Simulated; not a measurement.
**Magnetic state of AlFe from several starts**

Wanted: the moments of AlFe and the energy of each order that was tried.

Main program and level: unnamed code; PBEsol; plane-wave spin-polarised DFT, collinear, PAW, self-consistent single point; PAW set soft_1.

### 1. Starting point

Symmetry: Pm-3m, No. 221, cubic system. Conventional cell: a = 2.910 Å, b = 2.910 Å, c = 2.910 Å, α = 90.00°, β = 90.00°, γ = 90.00°. Nearest to Al lie 8 Fe at 2.52 Å. Fe has 8 Al at 2.52 Å nearest. Farther neighbours are not listed.

### 2. Run 1 (ferro +)

The first start has every moment pointing the same way.

The input, input.yaml:

```yaml
crystal:
  lattice:
    - [2.91, 0.0, 0.0]
    - [0.0, 2.91, 0.0]
    - [0.0, 0.0, 2.91]
  atoms:
    - { symbol: Al, position: [0.0, 0.0, 0.0] }
    - { symbol: Fe, position: [0.5, 0.5, 0.5], spin: 2.8 }
magnetization:
  spin_polarized: true
kpoints:
  mp_grid: { grid: [14, 14, 14] }
hamiltonian:
  xc: pbesol
  pseudopotentials: { kind: paw, paw: { folder: soft_1 }, xc_functional: pbe }
scf:
  occupations: { method: fermi_dirac, width: 0.1 }
  lower_state_search: "off"
checkpoint:
  write: ground.run
  compress: false
  write_wavefunctions: false
  write_every: 100000
output:
  write_density: true
  write_potential: true
  elf: true
  volumetric_format: npy
```

Command:

```sh
$ dft run input.yaml --threads 4 --pin off --max-ram 8192MiB --backend cpu --events-out ev --progress --plain --runs-dir out
```

Numbers of over 12 decimals in the logs are rounded to 6 here.

What it wrote:

```text
Engine: dft, aarch64-unknown-linux-gnu
Pseudopotentials: kind: paw
Pseudopotential: Al, paw, valence charge 3, recommended cutoff 420 eV (normal), soft_1/Al.paw
Pseudopotential: Fe, paw, valence charge 16, recommended cutoff 420 eV (normal), soft_1/Fe.paw
Functional definition: PBEsol
  exchange = pbesol_x
  correlation = pbesol_c
Crystal: 2 atoms, lattice volume = 24.642 Å³
Basis set: ecut = 420 eV, 461 PW (Γ)
Bands: 15, of which v1, the nominal top of the filled ones, is band 10 counted from 1 (9 counted from 0)
Symmetry: 48 space group operations
Space group: Pm-3m (ITA 221), of the structure as read, at distance tolerance 2.9e-5 Å
Magnetic group: BNS 221.92 (UNI 1594), of the structure as read, at distance tolerance 2.9e-5 Å
k-points: 120 of 2744
Non-local potential: Al, projectors of the file, l = 0: 2, l = 1: 2, l = 2: 1
Non-local potential: Fe, projectors of the file, l = 0: 3, l = 1: 2, l = 2: 3, l = 3: 1
PAW form: soft (Blöchl's): semilocal exchange-correlation on the pseudo side does not see the compensation charge
PAW frozen core: Al, regenerated for the run's functional, and the local potential with it (the file was generated under x = pbe(κ = 0.804, μ = 0.219515), c = pbe(β = 0.066725))
PAW frozen core: Fe, regenerated for the run's functional, and the local potential with it (the file was generated under x = pbe(κ = 0.804, μ = 0.219515), c = pbe(β = 0.066725))
PAW one-centre angular grid: Al, 110 points (default); XC on 64 Gauss nodes
PAW one-centre angular grid: Fe, 590 points (default); XC on 64 Gauss nodes
Initial density: superposition of atomic densities (chi_scale 0.1, normalization cell)
Starting moments: Σ|m| = 2.8 μB on 1 of 2 sites
Initial wavefunctions: pseudopotential atomic-orbital guess
Functional: x = pbesol(κ = 0.804, μ = 0.123457), c = pbesol(β = 0.046)
iter 1 solved again at ethr=2.39e-3 eV; its pass at ethr=3.10e-3 eV (dr2=4.54e-1 eV) is discarded
SCF iter   1: F=—  HF=-4973.908560 eV  |F-HF|=—  |Δ(HF+E_count)|=         —  Δρ=6.72e-2 (↑5.79e-2 ↓6.72e-2)  dr2=4.53e-1  dr2_m=8.30e-1  M=1.807 μB ∫|m|=2.013 μB  β_m=0.30  ethr=2.39e-3  ⟨swp⟩=1.0  Hψ=21662  notcnv=0
preconditioner: auto → none  [metal: Δε(μ)=0.008 eV  Ē_g=9.093 eV  σ=0.100 eV  W_gap=0.02  n_scr=6 (ndim 8)  ℏωp=24.8 eV  f_vac=0.000  D(μ)=2.91/eV (n_scr^D=32)  sad-step TF]
SCF iter   2: F=—  HF=-4973.938908 eV  |F-HF|=—  |Δ(HF+E_count)|=   3.03e-2  Δρ=5.67e-2 (↑5.67e-2 ↓4.67e-2)  dr2=2.27e-1  dr2_m=5.64e-1  M=1.710 μB ∫|m|=1.941 μB  β_m=0.30  ethr=2.38e-3  ⟨swp⟩=2.0  Hψ=4733  notcnv=0
SCF iter   3: F=—  HF=-4973.905965 eV  |F-HF|=—  |Δ(HF+E_count)|=   3.29e-2  Δρ=4.72e-2 (↑3.74e-2 ↓4.72e-2)  dr2=1.32e-1  dr2_m=3.92e-1  M=1.606 μB ∫|m|=1.860 μB  β_m=0.30  ethr=1.19e-3  ⟨swp⟩=2.4  Hψ=6098  notcnv=0  defer=8
SCF iter   4: F=—  HF=-4973.899988 eV  |F-HF|=—  |Δ(HF+E_count)|=   5.98e-3  Δρ=3.58e-2 (↑3.50e-2 ↓3.58e-2)  dr2=6.04e-4  dr2_m=2.82e-1  M=1.522 μB ∫|m|=1.789 μB  β_m=0.30  ethr=6.95e-4  ⟨swp⟩=2.1  Hψ=6204  notcnv=0  defer=8
SCF iter   5: F=—  HF=-4973.928582 eV  |F-HF|=—  |Δ(HF+E_count)|=   2.86e-2  Δρ=3.35e-2 (↑3.25e-2 ↓3.35e-2)  dr2=8.18e-4  dr2_m=2.46e-1  M=1.414 μB ∫|m|=1.693 μB  β_m=0.30  ethr=3.18e-6  ⟨swp⟩=2.0  Hψ=7662  notcnv=0  defer=9
SCF iter   6: F=—  HF=-4973.952855 eV  |F-HF|=—  |Δ(HF+E_count)|=   2.43e-2  Δρ=3.17e-2 (↑3.17e-2 ↓3.12e-2)  dr2=5.54e-4  dr2_m=2.22e-1  M=1.309 μB ∫|m|=1.596 μB  β_m=0.30  ethr=3.18e-6  ⟨swp⟩=2.0  Hψ=6178  notcnv=0  defer=9
SCF iter   7: F=—  HF=-4973.974256 eV  |F-HF|=—  |Δ(HF+E_count)|=   2.14e-2  Δρ=3.00e-2 (↑3.00e-2 ↓2.97e-2)  dr2=1.65e-4  dr2_m=2.01e-1  M=1.212 μB ∫|m|=1.501 μB  β_m=0.30  ethr=2.91e-6  ⟨swp⟩=2.0  Hψ=6138  notcnv=0  defer=9
SCF iter   8: F=—  HF=-4973.993332 eV  |F-HF|=—  |Δ(HF+E_count)|=   1.91e-2  Δρ=2.84e-2 (↑2.84e-2 ↓2.82e-2)  dr2=1.23e-4  dr2_m=1.81e-1  M=1.123 μB ∫|m|=1.410 μB  β_m=0.30  ethr=8.70e-7  ⟨swp⟩=2.0  Hψ=5940  notcnv=0  defer=9
SCF iter   9: F=—  HF=-4974.010544 eV  |F-HF|=—  |Δ(HF+E_count)|=   1.72e-2  Δρ=2.68e-2 (↑2.68e-2 ↓2.63e-2)  dr2=4.69e-4  dr2_m=1.58e-1  M=1.048 μB ∫|m|=1.327 μB  β_m=0.30  ethr=6.45e-7  ⟨swp⟩=2.0  Hψ=5917  notcnv=0  defer=9
[...]
SCF iter  15: F=—  HF=-4974.064309 eV  |F-HF|=—  |Δ(HF+E_count)|=   3.70e-3  Δρ=1.32e-2 (↑1.32e-2 ↓1.20e-2)  dr2=1.35e-3  dr2_m=3.36e-2  M=0.835 μB ∫|m|=1.034 μB  β_m=0.30  ethr=6.45e-7  ⟨swp⟩=2.0  Hψ=5557  notcnv=0  defer=9
Mixer restart at iter 15: flushing history
spin-set hold released at iteration 15 (site moments contracting): the magnetisation degrees of freedom join the quasi-Newton model from the next iteration; the mixer history was flushed
SCF iter  16: F=—  HF=-4974.067093 eV  |F-HF|=—  |Δ(HF+E_count)|=   2.78e-3  Δρ=1.07e-2 (↑1.06e-2 ↓1.07e-2)  dr2=8.17e-4  dr2_m=2.46e-2  M=0.820 μB ∫|m|=1.007 μB  β_m=0.41  ethr=6.45e-7  ⟨swp⟩=2.1  Hψ=5667  notcnv=0  defer=9
SCF iter  17: F=—  HF=-4974.080497 eV  |F-HF|=—  |Δ(HF+E_count)|=   1.34e-2  Δρ=1.24e-2 (↑1.24e-2 ↓2.79e-3)  dr2=4.82e-2  dr2_m=5.37e-3  M=0.772 μB ∫|m|=0.917 μB  β_m=0.39  ethr=6.45e-7  ⟨swp⟩=2.7  Hψ=7600  notcnv=0  defer=8
SCF iter  18: F=—  HF=-4974.075983 eV  |F-HF|=—  |Δ(HF+E_count)|=   4.51e-3  Δρ=1.74e-3 (↑1.38e-3 ↓1.74e-3)  dr2=2.71e-4  dr2_m=2.02e-4  M=0.729 μB ∫|m|=0.851 μB  β_m=0.69  ethr=6.45e-7  ⟨swp⟩=2.6  Hψ=8556  notcnv=0  defer=14
SCF iter  19: F=—  HF=-4974.076016 eV  |F-HF|=—  |Δ(HF+E_count)|=   3.36e-5  Δρ=6.51e-4 (↑5.15e-4 ↓6.51e-4)  dr2=2.49e-5  dr2_m=4.86e-5  M=0.723 μB ∫|m|=0.837 μB  β_m=0.84  ethr=6.45e-7  ⟨swp⟩=2.5  Hψ=6490  notcnv=0  defer=17
SCF iter  20: F=—  HF=-4974.076045 eV  |F-HF|=—  |Δ(HF+E_count)|=   2.87e-5  Δρ=1.36e-4 (↑7.07e-5 ↓1.36e-4)  dr2=6.39e-6  dr2_m=5.42e-7  M=0.718 μB ∫|m|=0.827 μB  β_m=0.80  ethr=1.31e-7  ⟨swp⟩=2.0  Hψ=4894  notcnv=0  defer=18
iter 21 did not close the SCF: its close was put off for a magnetic moment that had not settled (scf_convergence_deferred on its scf_iter line)
SCF iter  21: F=-4974.076044 eV  HF=-4974.076044 eV  |F-HF|=5.41e-8  |Δ(HF+E_count)|=   6.39e-7  Δρ=1.77e-5 (↑1.30e-5 ↓1.77e-5)  dr2=4.37e-9  dr2_m=5.29e-8  M=0.718 μB ∫|m|=0.826 μB  β_m=0.90  ethr=5.26e-10  ⟨swp⟩=2.8  Hψ=12064  notcnv=0
SCF iter  22: F=-4974.076044 eV  HF=-4974.076044 eV  |F-HF|=8.13e-10  |Δ(HF+E_count)|=   7.83e-8  Δρ=3.12e-6 (↑3.12e-6 ↓2.70e-6)  dr2=1.13e-10  dr2_m=1.87e-9  M=0.717 μB ∫|m|=0.825 μB  ethr=2.30e-11  ⟨swp⟩=1.0  Hψ=10594  notcnv=0
SCF 1 converged in 22 iterations: F = -4974.076044 eV  dr2 = 1.13e-10
  greatest PAW one-centre occupation: 1.000 electrons in one spin orbital (limit 2), on the Fe atom at site 1 (counted from 0), in its partial waves of l = 1
SCF converged after 22 iterations
Magnetization: 0.7174 μB (9.8587 up, 9.1413 down)
Absolute magnetization: 0.8255 μB (∫|ρ↑−ρ↓|, with the PAW one-centre terms)
Spin contamination: 0.0090 ħ² per cell (⟨S²⟩ above its minimum at these occupations)
Per-site moments (μB) at R_I (Å): [(-0.029212, 1.039555), (0.754383, 1.039555)]
Free energy (F): -4974.076044 eV
Harris-Foulkes:  -4974.076044 eV  (|F-HF|=8.13e-10)
Internal energy: -4973.998555 eV  (E = F + TS)
E sigma→0 (E₀):  -4974.037300 eV
Entropy (-TS):   -0.077489 eV (-38.745 meV/atom)
Fermi energy:    13.334619 eV
--- Per-component energies (eV) ---
  E_band       = -260.022974
  E_kinetic    = 358.808413
  E_local      = -2835.331579  (includes V_loc(G=0)·N_el)
  E_nonlocal   = 301.197882
  E_hartree    = 1208.837662
  E_xc         = -148.838095
  E_vxc        = -173.095786  (∫ρ·V_xc dr)
  E_paw        = -1808.109077  (= ΣΔE_a)
  E_vpaw       = -329.275575  (= ΣTr[D̂ρ^β])
  E_aug_tail   = -0.001000  (compensation charges beyond the density's cutoff)
  E_ewald      = -2050.761102
  E_core_change = 0.198341  (= ΣΔE_core)
  E_smearing   = -0.077489  (= −TS)
  E_closure    = 0.000000  (closes the sum)
  Σ components = -4974.076044   (vs F -4974.076044, Δ=0.00e0)
--- Band table (eV; the first three rows and the last of 240) ---
  k-point 0 ↑: bands = [... 6 lower, 10.8424, 12.9196, 12.9196, 12.9196, 19.3771, 19.3771, 19.3771, 22.3871, ... 1 higher]
  k-point 1 ↑: bands = [... 6 lower, 10.8691, 12.8645, 12.8645, 12.9253, 18.5625, 19.5118, 19.5118, 22.3665, ... 1 higher]
  k-point 2 ↑: bands = [... 6 lower, 10.9450, 12.7177, 12.7177, 12.9412, 17.1440, 19.8988, 19.8988, 22.3060, ... 1 higher]
  k-point 119 ↓: bands = [... 6 lower, 10.2012, 14.2985, 14.2985, 16.2129, 16.2129, 16.2129, 17.1289, 19.4212, ... 1 higher]
```

The job ended after 3.1 s (4 threads of Arm Neoverse V1, shared host; peak memory 0.33 GiB; 11 s of CPU time).

Site moment by atom:

| atom | site moment (μB) |
| --- | --- |
| Al1 | -0.029 |
| Fe2 | 0.754 |

The run ends ferromagnetic, with moments up to 0.754 μB.

Spin density in the ac plane at fractional y = 0.000, with atoms of Al within 0.2 Å of it.

Ten even steps from '0' (-7.76 × 1e-3 e/Å³) to '9' (-0.56 × 1e-3 e/Å³):
```
898410011001489
886421222212468
544323444432344
112245666654221
001357788775310
002467899876420
012468999986421
012468999986421
002467899876420
001357788775310
112245666654221
544323444432344
886421222212468
898410011001489
988510000001588
```
Columns run along a (2.9 Å), rows up along c (2.9 Å). Atoms in or near the plane, at fractional coordinates: Al at (0.00, 0.00).

Valence density in the ac plane at fractional y = 0.000, with atoms of Al within 0.2 Å of it. It is the smooth field of the valence electrons, not physical close to the nuclei.

Values in e/Å³, 15 rows by 15 columns:
```
0.05 0.06 0.09 0.15 0.20 0.23 0.23 0.22 0.22 0.23 0.23 0.20 0.15 0.09 0.06
0.08 0.09 0.12 0.18 0.22 0.24 0.23 0.22 0.22 0.23 0.24 0.22 0.18 0.12 0.09
0.13 0.15 0.18 0.22 0.24 0.24 0.23 0.23 0.23 0.23 0.24 0.24 0.22 0.18 0.15
0.20 0.20 0.22 0.24 0.25 0.24 0.24 0.23 0.23 0.24 0.24 0.25 0.24 0.22 0.20
0.23 0.23 0.24 0.24 0.24 0.24 0.24 0.24 0.24 0.24 0.24 0.24 0.24 0.24 0.23
0.23 0.23 0.23 0.23 0.24 0.24 0.24 0.24 0.24 0.24 0.24 0.24 0.23 0.23 0.23
0.22 0.22 0.22 0.23 0.23 0.24 0.24 0.25 0.25 0.24 0.24 0.23 0.23 0.22 0.22
0.22 0.22 0.22 0.23 0.23 0.24 0.24 0.25 0.25 0.24 0.24 0.23 0.23 0.22 0.22
0.23 0.23 0.23 0.23 0.24 0.24 0.24 0.24 0.24 0.24 0.24 0.24 0.23 0.23 0.23
0.23 0.23 0.24 0.24 0.24 0.24 0.24 0.24 0.24 0.24 0.24 0.24 0.24 0.24 0.23
0.20 0.20 0.22 0.24 0.25 0.24 0.24 0.23 0.23 0.24 0.24 0.25 0.24 0.22 0.20
0.13 0.15 0.18 0.22 0.24 0.24 0.23 0.23 0.23 0.23 0.24 0.24 0.22 0.18 0.15
0.08 0.09 0.12 0.18 0.22 0.24 0.23 0.22 0.22 0.23 0.24 0.22 0.18 0.12 0.09
0.05 0.06 0.09 0.15 0.20 0.23 0.23 0.22 0.22 0.23 0.23 0.20 0.15 0.09 0.06
0.05 0.05 0.08 0.13 0.20 0.23 0.23 0.22 0.22 0.23 0.23 0.20 0.13 0.08 0.05
```
Columns run along a (2.9 Å), rows up along c (2.9 Å). Atoms in or near the plane, at fractional coordinates: Al at (0.00, 0.00).

ELF in the ac plane at fractional y = 0.000, with atoms of Al within 0.2 Å of it. It is the smooth field of the valence electrons, not physical close to the nuclei.

Ten even steps from '0' (0.00) to '9' (0.70):
```
200147777774100
000367777776300
113577766777531
446777666677764
677776666667777
777766666666777
777666666666677
777666666666677
777766666666777
677776666667777
446777666677764
113577766777531
000367777776300
200147777774100
920146777764102
```
Columns run along a (2.9 Å), rows up along c (2.9 Å). Atoms in or near the plane, at fractional coordinates: Al at (0.00, 0.00).

### 3. Start 2: antiferro q=(1/2,1/2,1/2) +−

Wavevectors q are in fractions of the reciprocal vectors of the first cell as typed.

Opposed moments come next; the k mesh has the same density, so that energies compare.

This order needs a doubled cell of 4 atoms.

input.yaml, the sections that differ from step 2:

```yaml
crystal:
  lattice:
    - [5.82, 0.0, 0.0]
    - [2.91, 2.91, 0.0]
    - [2.91, 0.0, 2.91]
  atoms:
    - { symbol: Al, position: [0.0, 0.0, 0.0] }
    - { symbol: Al, position: [0.5, 0.0, 0.0] }
    - { symbol: Fe, position: [0.75, 0.5, 0.5], spin: 2.8 }
    - { symbol: Fe, position: [0.25, 0.5, 0.5], spin: -2.8 }
kpoints:
  mp_grid: { grid: [7, 14, 14] }
# magnetization, hamiltonian, scf, checkpoint: as in step 2
# output: removed
```

What it wrote:

```text
[...]
Crystal: 4 atoms, lattice volume = 49.284 Å³
Basis set: ecut = 420 eV, 941 PW (Γ)
Bands: 27, of which v1, the nominal top of the filled ones, is band 19 counted from 1 (18 counted from 0)
Symmetry: 48 space group operations
[...]
k-points: 60 of 1372
[...]
Starting moments: Σ|m| = 5.6 μB on 2 of 4 sites
Starting magnetic order: antiferromagnet; a translation exchanges its spin sublattices: spin-degenerate at every k-point
[...]
SCF iter   1: F=—  HF=-9947.728202 eV  |F-HF|=—  |Δ(HF+E_count)|=         —  Δρ=7.63e-2 (↑7.63e-2 ↓7.63e-2)  dr2=9.67e-1  dr2_m=2.41e0  M=0.000 μB ∫|m|=3.731 μB  β_m=0.30  ethr=2.56e-3  ⟨swp⟩=1.1  Hψ=8477  notcnv=0
[...]
spin=Collinear: Kerker preconditioning applied to the charge; magnetization (m = ρ↑ − ρ↓) channel mixes plain (no charge-response kernel on spin).
SCF iter   2: F=—  HF=-9947.796937 eV  |F-HF|=—  |Δ(HF+E_count)|=   6.87e-2  Δρ=6.25e-2 (↑6.25e-2 ↓6.25e-2)  dr2=4.62e-1  dr2_m=1.62e0  M=0.000 μB ∫|m|=3.564 μB  β_m=0.30  ethr=2.55e-3  ⟨swp⟩=2.0  Hψ=2027  notcnv=0
[...]
SCF iter  25: F=-9948.097940 eV  HF=-9948.097940 eV  |F-HF|=2.18e-11  |Δ(HF+E_count)|=  3.64e-11  Δρ=1.41e-7 (↑1.41e-7 ↓1.41e-7)  dr2=2.60e-11  dr2_m=5.86e-13  M=0.000 μB ∫|m|=0.000 μB  ethr=9.46e-12  ⟨swp⟩=1.0  Hψ=3792  notcnv=0
WARN: the starting moments were not kept: the SCF closed with an absolute magnetisation of 6.7e-6 μB, where they sum to 5.6 μB in size (2 sites). That is at most 0.1 of that sum. Measured as dr2_m measures the in/out step, that magnetisation stands 2.5e-11 eV from none, at or under the dr2_threshold of 1.0e-7 eV: it is no larger than a step whose dr2_m would equal this threshold. The system may hold no moment; this S [...]
SCF 1 converged in 25 iterations: F = -9948.097940 eV  dr2 = 2.60e-11
[...]
SCF converged after 25 iterations
Magnetization: 0.0000 μB (19.0000 up, 19.0000 down)
Absolute magnetization: 0.0000 μB (∫|ρ↑−ρ↓|, with the PAW one-centre terms)
[...]
Per-site moments (μB) at R_I (Å): [(8.60562856837805e-18, 1.039555), (-8.605628568378056e-18, 1.039555), (2.987354038065327e-6, 1.039555), (-2.987354038065327e-6, 1.039555)]
Free energy (F): -9948.097940 eV
[...]
Internal energy: -9947.905398 eV  (E = F + TS)
E sigma→0 (E₀):  -9948.001669 eV
Entropy (-TS):   -0.192543 eV (-48.136 meV/atom)
Fermi energy:    13.190470 eV
[...]
```

Run time: 3.2 s. Hardware: 4 threads; peak memory 0.4 GiB; 12 s of CPU time.

The site moment vanishes on all atoms.

The run ends non-magnetic by the rule used here (no moment over 0.15 μB; the largest is 0.000), 13.5 meV an atom above the first run in free energy.

[end of part 1 of 2]

[Logs and program files are shortened in this print: banners, set-up blocks, solver, clock and traceback lines can be left out without a mark of their own.]

[Logs are printed without paths, hosts, clocks, repeated set-up lines and the standing remarks that a program may print on its own settings, such as how far it seeks lower states.]

[Hosts, paths, dates, database ids (printed as entryN), source tags and the programs' standing remarks are cut or masked in the printed files.]

[Where a cell is said to come from a database of computed structures, the database is the Materials Project.]
